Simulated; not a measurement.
# V_Ca-H (−1) in a 54-atom cell of CaO (Fm-3m), part 2 of 2

One charge state (−1) of a complex in CaO (Fm-3m), run in a cell of 54 host atoms with 1 Ca taken out and 1 H put in.

Plane-wave PAW DFT, r2SCAN; relaxation and single points of a defect supercell at fixed charge in a uniform background.

So far. Step 2 (Geometry, r2SCAN): Neighbours of the added atoms: H54: O28 0.97, Ca47 2.68, Ca45 2.68 Å.

## Step 3: Single point

Level of this step: plane-wave PAW DFT, r2SCAN; single point of a charged defect supercell on the structure relaxed with r2SCAN; PAW set soft_1.

The relaxed structure is kept and the sampling changed to a 2×2×2 shifted mesh. This run also reports how far each state near the gap is spread, and the spin density at the nuclei.

The sampling is now a 2×2×2 shifted mesh.

The input, qm1_M2.point/input.yaml:

```yaml
crystal:
  checkpoint: "../qm1_M2.relax.run"
  host: checkpoint
total_charge: -1
basis:
  ecutwfc: 500
  xc_grid: 2
hamiltonian:
  xc: r2scan
  pseudopotentials: { kind: paw, paw: { folder: soft_1 } }
kpoints:
  mp_grid: { grid: [2, 2, 2], shift: [0.5, 0.5, 0.5] }
magnetization:
  spin_polarized: true
  initial_magnetization: 2
  spin_locking: { lock_magnetization: hard }
scf:
  occupations: { method: fermi_dirac, width: 0.01 }
  max_iter: 60
output:
  forces: true
  eigenvalues: true
  charged_corrections:
    epsilon: 3.85
    static_epsilon: 16.67
    defect_position: [0.666667, 0.666667, 0.333333]
  eigenstates: { localisation: true }
  populations: true
  efg: {}
  band_densities: [{ bands: [v1, v1] }, { bands: [c1, c1] }]
  write_density: true
  write_potential: true
  volumetric_format: npy
checkpoint:
  read: "../qm1_M2.relax.run"
  write: "../qm1_M2.point.run"
  compress: false
  write_wavefunctions: false
  write_every: 100000
```

Launch:

```console
> dft run input.yaml --threads 4 --pin off --max-ram 15073MiB --backend cpu --events-out ev --progress --plain --runs-dir out
```

Numbers of over 12 decimals in the logs are rounded to 6 here.

What it wrote:

```text
[...]
crystal.checkpoint: the structure is that of <dir>, a `relax` run, at its step 5: its result, under r2scan at a charge of -1 e; 54 atoms read, 0 with a starting moment; crystal.structure_sha256 for this input is
[...]
Crystal: 54 atoms, lattice volume = 744.345 Å³
Basis set: ecut = 500 eV, 18883 PW (Γ), exchange–correlation on 150×150×150 points (8 copies of the dense FFT grid, shifted against one another)
Bands: 267, of which v1, the nominal top of the filled ones, is band 212 counted from 1 (211 counted from 0)
Symmetry: 1 space group operations
[...]
k-points: 4 of 8 (time reversal used)
[...]
Stability of the state it starts from, as read at its close in the collinear treatment: not read, because the mixer in use, unlike msr1, does not test its closes by its own steps (another_mixer); its run was given moments
Starting moments: Σ|m| = 2 μB on 54 of 54 sites; this step starts from the density that it was given
[...]
SCF iter   1: F=—  HF=-62816.479978 eV  |F-HF|=—  |Δ(HF+E_count)|=         —  Δρ=3.47e-3 (↑9.29e-4 ↓3.47e-3)  dr2=1.17e-1  dr2_τ=1.52e-3  dr2_m=2.20e-2  M=2.000 μB ∫|m|=2.017 μB  β_m=1.20  ethr=2.73e-5  ⟨swp⟩=13.0  Hψ=19791  notcnv=0  defer=32
[...]
spin=Collinear: Kerker preconditioning applied to the charge; magnetization (m = ρ↑ − ρ↓) channel mixes plain (no charge-response kernel on spin).
SCF iter   2: F=—  HF=-62816.486911 eV  |F-HF|=—  |Δ(HF+E_count)|=   6.93e-3  Δρ=2.03e-3 (↑1.20e-3 ↓2.03e-3)  dr2=1.18e-1  dr2_τ=2.90e-4  dr2_m=1.86e-3  M=2.000 μB ∫|m|=2.013 μB  β_m=1.20  ethr=2.73e-5  ⟨swp⟩=2.4  Hψ=3412  notcnv=0  defer=344  κ⁻¹=1.0e0(r=1)
[...]
SCF iter  21: F=-62816.488419 eV  HF=-62816.488419 eV  |F-HF|=7.54e-9  |Δ(HF+E_count)|=   1.14e-9  Δρ=9.01e-7 (↑6.56e-7 ↓9.01e-7)  dr2=2.02e-8  dr2_τ=1.42e-10  dr2_m=3.39e-10  M=2.000 μB ∫|m|=2.014 μB  ethr=8.51e-12  ⟨swp⟩=7.0  Hψ=9619  notcnv=0
SCF 1 converged in 21 iterations: F = -62816.488419 eV  dr2 = 2.02e-8
[...]
this state was not tested for a lower state beside it, because the mixer in use, unlike msr1, does not test its closes by its own steps (another_mixer; see scf.mixing.algorithm and scf.lower_state_search)
SCF converged after 21 iterations
Magnetization: 2.0000 μB (213.0000 up, 211.0000 down)
Absolute magnetization: 2.0174 μB (∫|ρ↑−ρ↓|, with the PAW one-centre terms)
[...]
Per-site moments (μB) at R_I (Å): [(0.011856, 0.925419), (0.046624, 0.990368), (0.017678, 0.988993), [... 51 left out ...]
Free energy (F): -62816.488419 eV
[...]
Internal energy: -62816.482805 eV  (E = F + TS)
E sigma→0 (E₀):  -62816.485612 eV
Entropy (-TS):   -0.005614 eV (-0.104 meV/atom)
Fermi energy:    9.386088 (↑ 11.814673, ↓ 6.983818) eV
[...]
--- Forces (eV/Å), atoms counted from 1 ---
  atom   1  Ca     0.04498069     0.04963273     0.05787016
  atom   2  O     -0.01314299    -0.01626511     0.03691977
  [... 10 atoms left out ...]
  atom  13  Ca    -0.06716661    -0.00177117    -0.02561868
  [... 1 atom left out ...]
  atom  15  Ca    -0.00925346     0.08890495     0.01490460
  [... 12 atoms left out ...]
  atom  28  O      0.00240833     0.00039098     0.01879009
  [... 3 atoms left out ...]
  atom  32  O     -0.01903270     0.07887487     0.02300039
  [... 1 atom left out ...]
  atom  34  O     -0.08153211     0.02291726    -0.00552533
  [... 2 atoms left out ...]
  atom  37  Ca    -0.00610747    -0.07250304    -0.01258941
  [... 6 atoms left out ...]
  atom  44  O      0.08817656    -0.01653486     0.01732893
  [... 1 atom left out ...]
  atom  46  O      0.02140049    -0.07684782    -0.00799686
  [... 3 atoms left out ...]
  atom  50  O     -0.00689374    -0.01881119    -0.07737031
  [... 3 atoms left out ...]
  atom  54  H      0.00066535    -0.00109801     0.01502299
  max |Σ_I F_I| component: 2.94e-2 eV/Å
--- PAW observables at the nuclei: V_zz in 10²¹ V/m², potentials from the cell's mean, atoms counted from 1 ---
  [... 24 lines on atoms farther from the defect left out ...]
  atom  13  Ca V_zz =    +0.968184   η = 0.3311   by run symmetry: allowed
            electrostatic potential = -2216.360224 V   contact ρ = 41613.827699 e/Å³   contact ρ_s (e/Å³): all electrons -0.066132, valence -0.044912
  [... 2 lines on atoms farther from the defect left out ...]
  atom  15  Ca V_zz =    +0.973045   η = 0.3471   by run symmetry: allowed
[...]
atom  28  O  V_zz =   +13.223704   η = 0.0046   by run symmetry: allowed
[...]
atom  32  O  V_zz =    +2.415313   η = 0.1670   by run symmetry: allowed
[...]
atom  34  O  V_zz =    +2.620925   η = 0.1288   by run symmetry: allowed
[...]
atom  37  Ca V_zz =    +0.973203   η = 0.3090   by run symmetry: allowed
[...]
atom  44  O  V_zz =    +2.461414   η = 0.1665   by run symmetry: allowed
[...]
atom  46  O  V_zz =    +2.556549   η = 0.1322   by run symmetry: allowed
[...]
atom  50  O  V_zz =    +0.845297   η = 0.3586   by run symmetry: allowed
[...]
atom  54  H  V_zz =    +4.094188   η = 0.0001   by run symmetry: allowed
[...]
--- Charged-cell corrections in eV (Makov–Payne, q = -1.000 e, ε = 3.850 of the electrons, 16.670 with the ions) ---
[...]
E_corr1          = +0.595995  (monopole, q²α_M/2εL)
  F Makov-Payne    = n/a  (the rows are of the electrons' constant alone; dft place-levels tells what screens the charge)
[...]
--- Band table (eV; the first three rows and the last of 8) ---
[...]
[... further k-points left out ...]
--- Löwdin populations: 54 sites ---
  site symbol       q [e]    m [muB]
     0     Ca      8.3323    -0.0004
     1      O      7.3424     0.0482
  [... 10 atoms left out ...]
    12     Ca      8.3298    -0.0009
  [... 1 atom left out ...]
    14     Ca      8.3298    -0.0010
  [... 12 atoms left out ...]
    27      O      7.0729     0.0003
  [... 3 atoms left out ...]
    31      O      7.3042     0.1321
  [... 1 atom left out ...]
    33      O      7.3000     0.1398
  [... 2 atoms left out ...]
    36     Ca      8.3299    -0.0008
  [... 6 atoms left out ...]
    43      O      7.3030     0.1343
  [... 1 atom left out ...]
    45      O      7.3014     0.1373
  [... 3 atoms left out ...]
    49      O      7.3362     0.0748
  [... 3 atoms left out ...]
    53      H      0.6338    -0.0015
  spilling = 0.020312 (of n_electrons = 424.000000)
--- Band densities, each state counted as filled ---
  window                                       electrons  max residual (eV)  cut levels
  bands: [v1, v1]                    1.000000 + 1.000000             4.0e-6           0
  bands: [c1, c1]                    1.000000 + 1.000000             1.2e-4           0
```

Elapsed: 5.5 min, on 4 threads of Arm Neoverse V2, shared host; peak memory 5.3 GiB.

Reading the cycles: dr2 is the Hartree energy of the density residual (eV), the measure of convergence; HF is the Harris–Foulkes estimate of the energy, which meets the free energy F at convergence.

Under r2SCAN at a 2×2×2 shifted mesh the largest force component on this structure is 0.10 eV/Å, so it isn't at rest in these settings.

States next to the filling edge at the first k-point, on the run's own zero (eigenstates.tsv). The participation number counts the atoms that a state is spread over, of 54; bands count from 0.

```csv
spin,band,energy (eV),occupation,participation,largest share on,share
down,204,6.696,1.00,21.2,O50,0.13
down,205,6.701,1.00,18.2,O44,0.11
down,206,6.741,1.00,20.5,O50,0.11
down,207,6.798,1.00,13.9,O50,0.21
down,208,6.864,1.00,16.1,O50,0.16
down,209,6.872,1.00,12.4,O46,0.14
down,210,7.011,0.07,16.8,O50,0.18
down,211,7.070,0.00,13.6,O44,0.12
down,212,11.852,0.00,42.1,Ca5,0.04
down,213,11.886,0.00,43.7,Ca5,0.03
down,214,11.912,0.00,43.5,Ca43,0.04
up,207,6.653,1.00,8.1,O50,0.33
up,208,6.655,1.00,20.1,O50,0.12
up,209,6.773,1.00,26.7,O48,0.06
up,210,6.897,1.00,27.0,O2,0.05
up,211,6.905,1.00,27.9,O50,0.06
up,212,11.788,0.94,41.7,Ca5,0.04
up,213,11.843,0.06,43.7,Ca5,0.03
up,214,11.868,0.01,43.6,Ca43,0.04
up,215,12.323,0.00,41.1,Ca29,0.06
up,216,12.330,0.00,41.4,Ca29,0.05
up,217,12.386,0.00,41.2,Ca19,0.04
```

Valence electrons by atom (Löwdin), nearest atoms first, with the excess over far atoms of the same element, which can also hold differences between inequivalent host sites (the log counts sites from 0):

```csv
atom,distance from the centre (Å),electrons,excess
H54,1.37,0.634,-
O28,2.34,7.073,-0.279
O44,2.56,7.303,-0.049
O32,2.56,7.304,-0.048
O46,2.56,7.301,-0.051
O34,2.57,7.300,-0.052
O50,2.57,7.336,-0.016
Ca13,3.31,8.330,-0.004
```

The largest moments in the atoms' spheres: O34 0.13, O46 0.13, O44 0.12, O32 0.12, O6 0.07, O50 0.07 μB.

Contact couplings A = (2/3) μ0 ge μB gN μN ρs / (2S h), for each element's most abundant magnetic isotope:

```csv
atom,isotope,distance from the centre (Å),contact spin density (e/Å³),A (MHz)
O34,17O,2.57,0.117,-5.2
O46,17O,2.56,0.115,-5.2
O44,17O,2.56,0.112,-5.0
O32,17O,2.56,0.110,-4.9
O6,17O,7.14,0.0617,-2.8
O50,17O,2.57,0.0518,-2.3
Ca52,43Ca,3.34,-0.0820,1.8
Ca49,43Ca,3.33,-0.0819,1.8
Ca9,43Ca,3.33,-0.0788,1.8
Ca21,43Ca,3.34,-0.0788,1.8
```

Spin density in the ac plane at fractional y = 0.667, through the centre, with atoms of Ca within 0.45 Å of it.

Values in units of 1e-3 e/Å³, 13 rows by 16 columns, each cell a mean:
```
 4.1  2.9  1.8  2.0  4.0  5.8  4.3  2.0  1.4  1.8  2.1  3.3  2.1  1.0  1.2  2.8
 2.4  1.6  1.1  1.8  2.5  2.8  2.6  1.6  1.4  1.3  0.7  1.4  1.6  1.1  1.2  1.5
 2.2  2.0  1.4  1.4  3.1  2.7  1.5  1.2  1.3  1.8  0.9  0.8  1.4  1.3  1.8  2.5
 4.9  2.7  1.8  2.2  3.4  4.4  2.1  1.1  1.2  2.9  2.6  1.9  1.4  1.4  2.7  4.7
 4.9  3.5  1.4  1.4  2.9  4.4  4.3  1.9  1.1  2.3  2.5  3.0  2.1  1.3  2.2  4.9
 3.8  2.8  1.4  1.2  1.5  3.2  2.3  1.1  0.9  0.6  0.6  2.4  1.9  1.1  1.4  2.4
 1.9  2.0  1.5  1.2  1.5  1.8  1.5  0.7  0.2  0.0 -0.5  0.2  1.3  1.2  1.2  1.6
 3.3  1.8  1.7  2.2  3.2  4.0  1.8  0.7  0.0 -0.3 -0.5 -0.4  0.5  1.3  2.6  3.3
 3.9  2.2  1.1  1.6  3.4  4.2  3.2  1.0  0.2 -0.3 -0.4 -0.4 -0.2  0.3  1.6  3.2
 3.4  3.1  1.7  1.7  3.0  4.4  3.9  2.3  1.1  0.1 -0.5 -0.4 -0.3  0.2  1.1  3.2
 1.6  1.2  1.3  1.8  2.2  2.2  1.6  1.2  1.2  0.9 -0.4 -0.4  0.0  0.2  1.1  1.8
 2.1  1.1  1.1  1.8  3.5  3.7  2.0  1.3  1.2  2.3  1.3  0.5  0.9  1.0  1.4  3.3
 3.4  2.1  1.2  2.0  4.3  5.8  4.2  1.6  1.4  3.0  2.7  2.8  1.7  1.3  2.7  3.3
```
Columns run along a (10.2 Å), rows up along c (10.2 Å). Atoms in or near the plane, at fractional coordinates: Ca at (0.99, 0.01), Ca at (0.99, 0.33), Ca at (0.00, 0.67), Ca at (0.33, 0.00), Ca at (0.33, 0.33), Ca at (0.33, 0.67), Ca at (0.67, 0.01), Ca at (0.67, 0.66).

Valence density in the ac plane at fractional y = 0.667, through the centre, with atoms of Ca within 0.45 Å of it. It is the smooth field of the valence electrons, not physical close to the nuclei.

Ten even steps from '0' (0.0 e/Å³) to '9' (6.5 e/Å³), each cell a mean:
```
76200000268510000037741000015
22100000013310000001220000000
00000000000000000000000000000
00000000000000000000000000000
00000000000000000000000000000
00000001210000000110000000011
41000002564100000354200000146
95100001698400000379620000149
87300000267510000148841000015
23200000012210000012421000001
00000000000000000000000000000
00000000000000000000000000000
00000000000000000000000000000
00000000100000000000000000011
31000002552000000000000000146
84100002698300000000000000159
86200000378510000000000000026
33100000023310000000000000001
00000000000000000000000000000
00000000000000000000000000000
00000000000000000000000000000
00000000110000000121000000122
51000002563100000366300000257
95100001698400000279720000159
```
Columns run along a (10.2 Å), rows up along c (10.2 Å). Atoms in or near the plane, at fractional coordinates: Ca at (0.99, 0.01), Ca at (0.99, 0.33), Ca at (0.00, 0.67), Ca at (0.33, 0.00), Ca at (0.33, 0.33), Ca at (0.33, 0.67), Ca at (0.67, 0.01), Ca at (0.67, 0.66).

Electrostatic potential energy in the ac plane at fractional y = 0.667, through the centre, with atoms of Ca within 0.45 Å of it. With pseudopotentials it is smooth inside the atoms' cores, unlike the true potential.

Values in eV, 13 rows by 16 columns, each cell a mean:
```
-36 -10   8   9  -5 -38 -27   4  10   4 -24 -35  -3   9   7 -15
  5   6   9  11  10   6   3   7  11  11   8   5   6  10  11   9
  8  11  10   7   2   6  10  11   9   6   6  10  11  10   6   4
-24   5  10   3 -31 -37  -4  10   7 -15 -35  -9   9   9  -5 -36
-52 -14   8   8 -15 -49 -29   5   9  -6 -47 -44  -2  10   4 -32
 -6  -2   8  11   9  -1  -4   6  11  10   0 -11   1  10  11   5
 10  10  10   9   8   9   9  10  11  12  12  11  10  10   8   8
 -4   9  10   4 -14 -11   6  10  10  11  13  13  12   9  -4 -20
-47  -5   9   5 -30 -55 -21   7  11  11  12  13  13  11  -4 -48
-25  -7   8  10   2 -23 -19   4  11  12  13  13  13  13   9  -6
  8   8  10  10  10   8   7   9  10  10  11  13  13  12  10   9
  3  10  10   5  -5   0   9  11   7  -3  -6   6  11   9  -1  -9
-41  -1  10   4 -33 -49 -13   8   8 -17 -53 -30   4   9  -7 -50
```
Columns run along a (10.2 Å; values clipped at the 3rd and 97th percentile), rows up along c (10.2 Å). Atoms in or near the plane, at fractional coordinates: Ca at (0.99, 0.01), Ca at (0.99, 0.33), Ca at (0.00, 0.67), Ca at (0.33, 0.00), Ca at (0.33, 0.33), Ca at (0.33, 0.67), Ca at (0.67, 0.01), Ca at (0.67, 0.66).

From the caveats of place-levels on the r2SCAN run of this state at a 2×2×2 shifted mesh, each cut to its opening words:

- charge −1 (2 μB): it parts from the run at its places by a charge that spreads by about 3.5 Å along one vector (1.4 Å or more is wide), by its potential at epsilon 3.85, taken [...]
- charge −1 (2 μB): its alignment with the host at atomic sites is doubtful: the cell is too small to show whether the defect's potential has decayed: take a larger one
- charge −1 (2 μB): the host's ions (past the first shell or, of a walk that freed a part, those that it held) aren't shown at rest: they stand up to 0.088 Å off their sites, 0.63 [...]
- charge −1 (2 μB): its moments are held at its close (magnetization.spin_locking), by a field of 2.415 eV a Bohr magneton, and its energy and levels are of the state that this [...]
- charge −1 (2 μB): flagged: stability check not made

## Step 4: Outcome

```
charge                                                                 : −1
total moment                                                           : 2.00 μB, locked in the input
energy over the lowest state of this charge, uncorrected               : 4.61 eV
energy gained in the first finished relaxation of this state as set up : 1.47 eV, from the start as set up
largest displacement from the places given at the start                : 0.17 Å
atoms nearest to the centre                                            : H 1.37, O 2.34, O 2.56, O 2.56, O 2.56, O 2.57, O 2.57 Å
states at the filling edge                                             : filled in part
largest moment in an atom's sphere                                     : 0.13 μB on O34; 3 others come within a tenth of that
```

What this shows: At charge −1 the cell relaxes by 1.47 eV from its start (a figure that depends in part on that start) in its first finished relaxation; after the last one (r2SCAN) atoms stand up to 0.17 Å from the places given at the start. place-levels (r2SCAN) holds charge −1 at 0 μB (lowest) and 2 μB (4.62 eV over the lowest), and puts (0/−1) at 0.14 eV above the valence top, with a gap of 4.20 eV. Another run of this charge, with another spin or start, lies 4.61 eV lower under r2SCAN at a 2×2×2 shifted mesh, so this is not the ground state. The energy fell by 1.473 eV from the randomly displaced start; against the sites as typed, O50 ends farthest off, by 0.17 Å, once the mean shift is taken out. Under r2SCAN at a 2×2×2 shifted mesh, some levels at the filling edge are filled in part, under a smearing of 0.01 eV. Under r2SCAN the spin or a carrier reads as spread out; as far as it is, those hyperfine couplings shrink as the cell grows and aren't those of a centre alone. Keep in mind: r2SCAN makes the gap too small and tends to spread out bound carriers; force components of up to 0.10 eV/Å remain in a run at the final settings.

[Logs are printed without paths, hosts, clocks, repeated set-up lines and the standing remarks that a program may print on its own settings, such as how far it seeks lower states.]

[Hosts, paths, dates, database ids (printed as entryN), source tags and the programs' standing remarks are cut or masked in the printed files.]

[A defect's name tells the site on which it was built; relaxed atoms can leave that site.]

[For some hosts the program warned that the k-mesh of the response run may be too coarse for force constants and the static dielectric constant; such warnings are not shown here.]
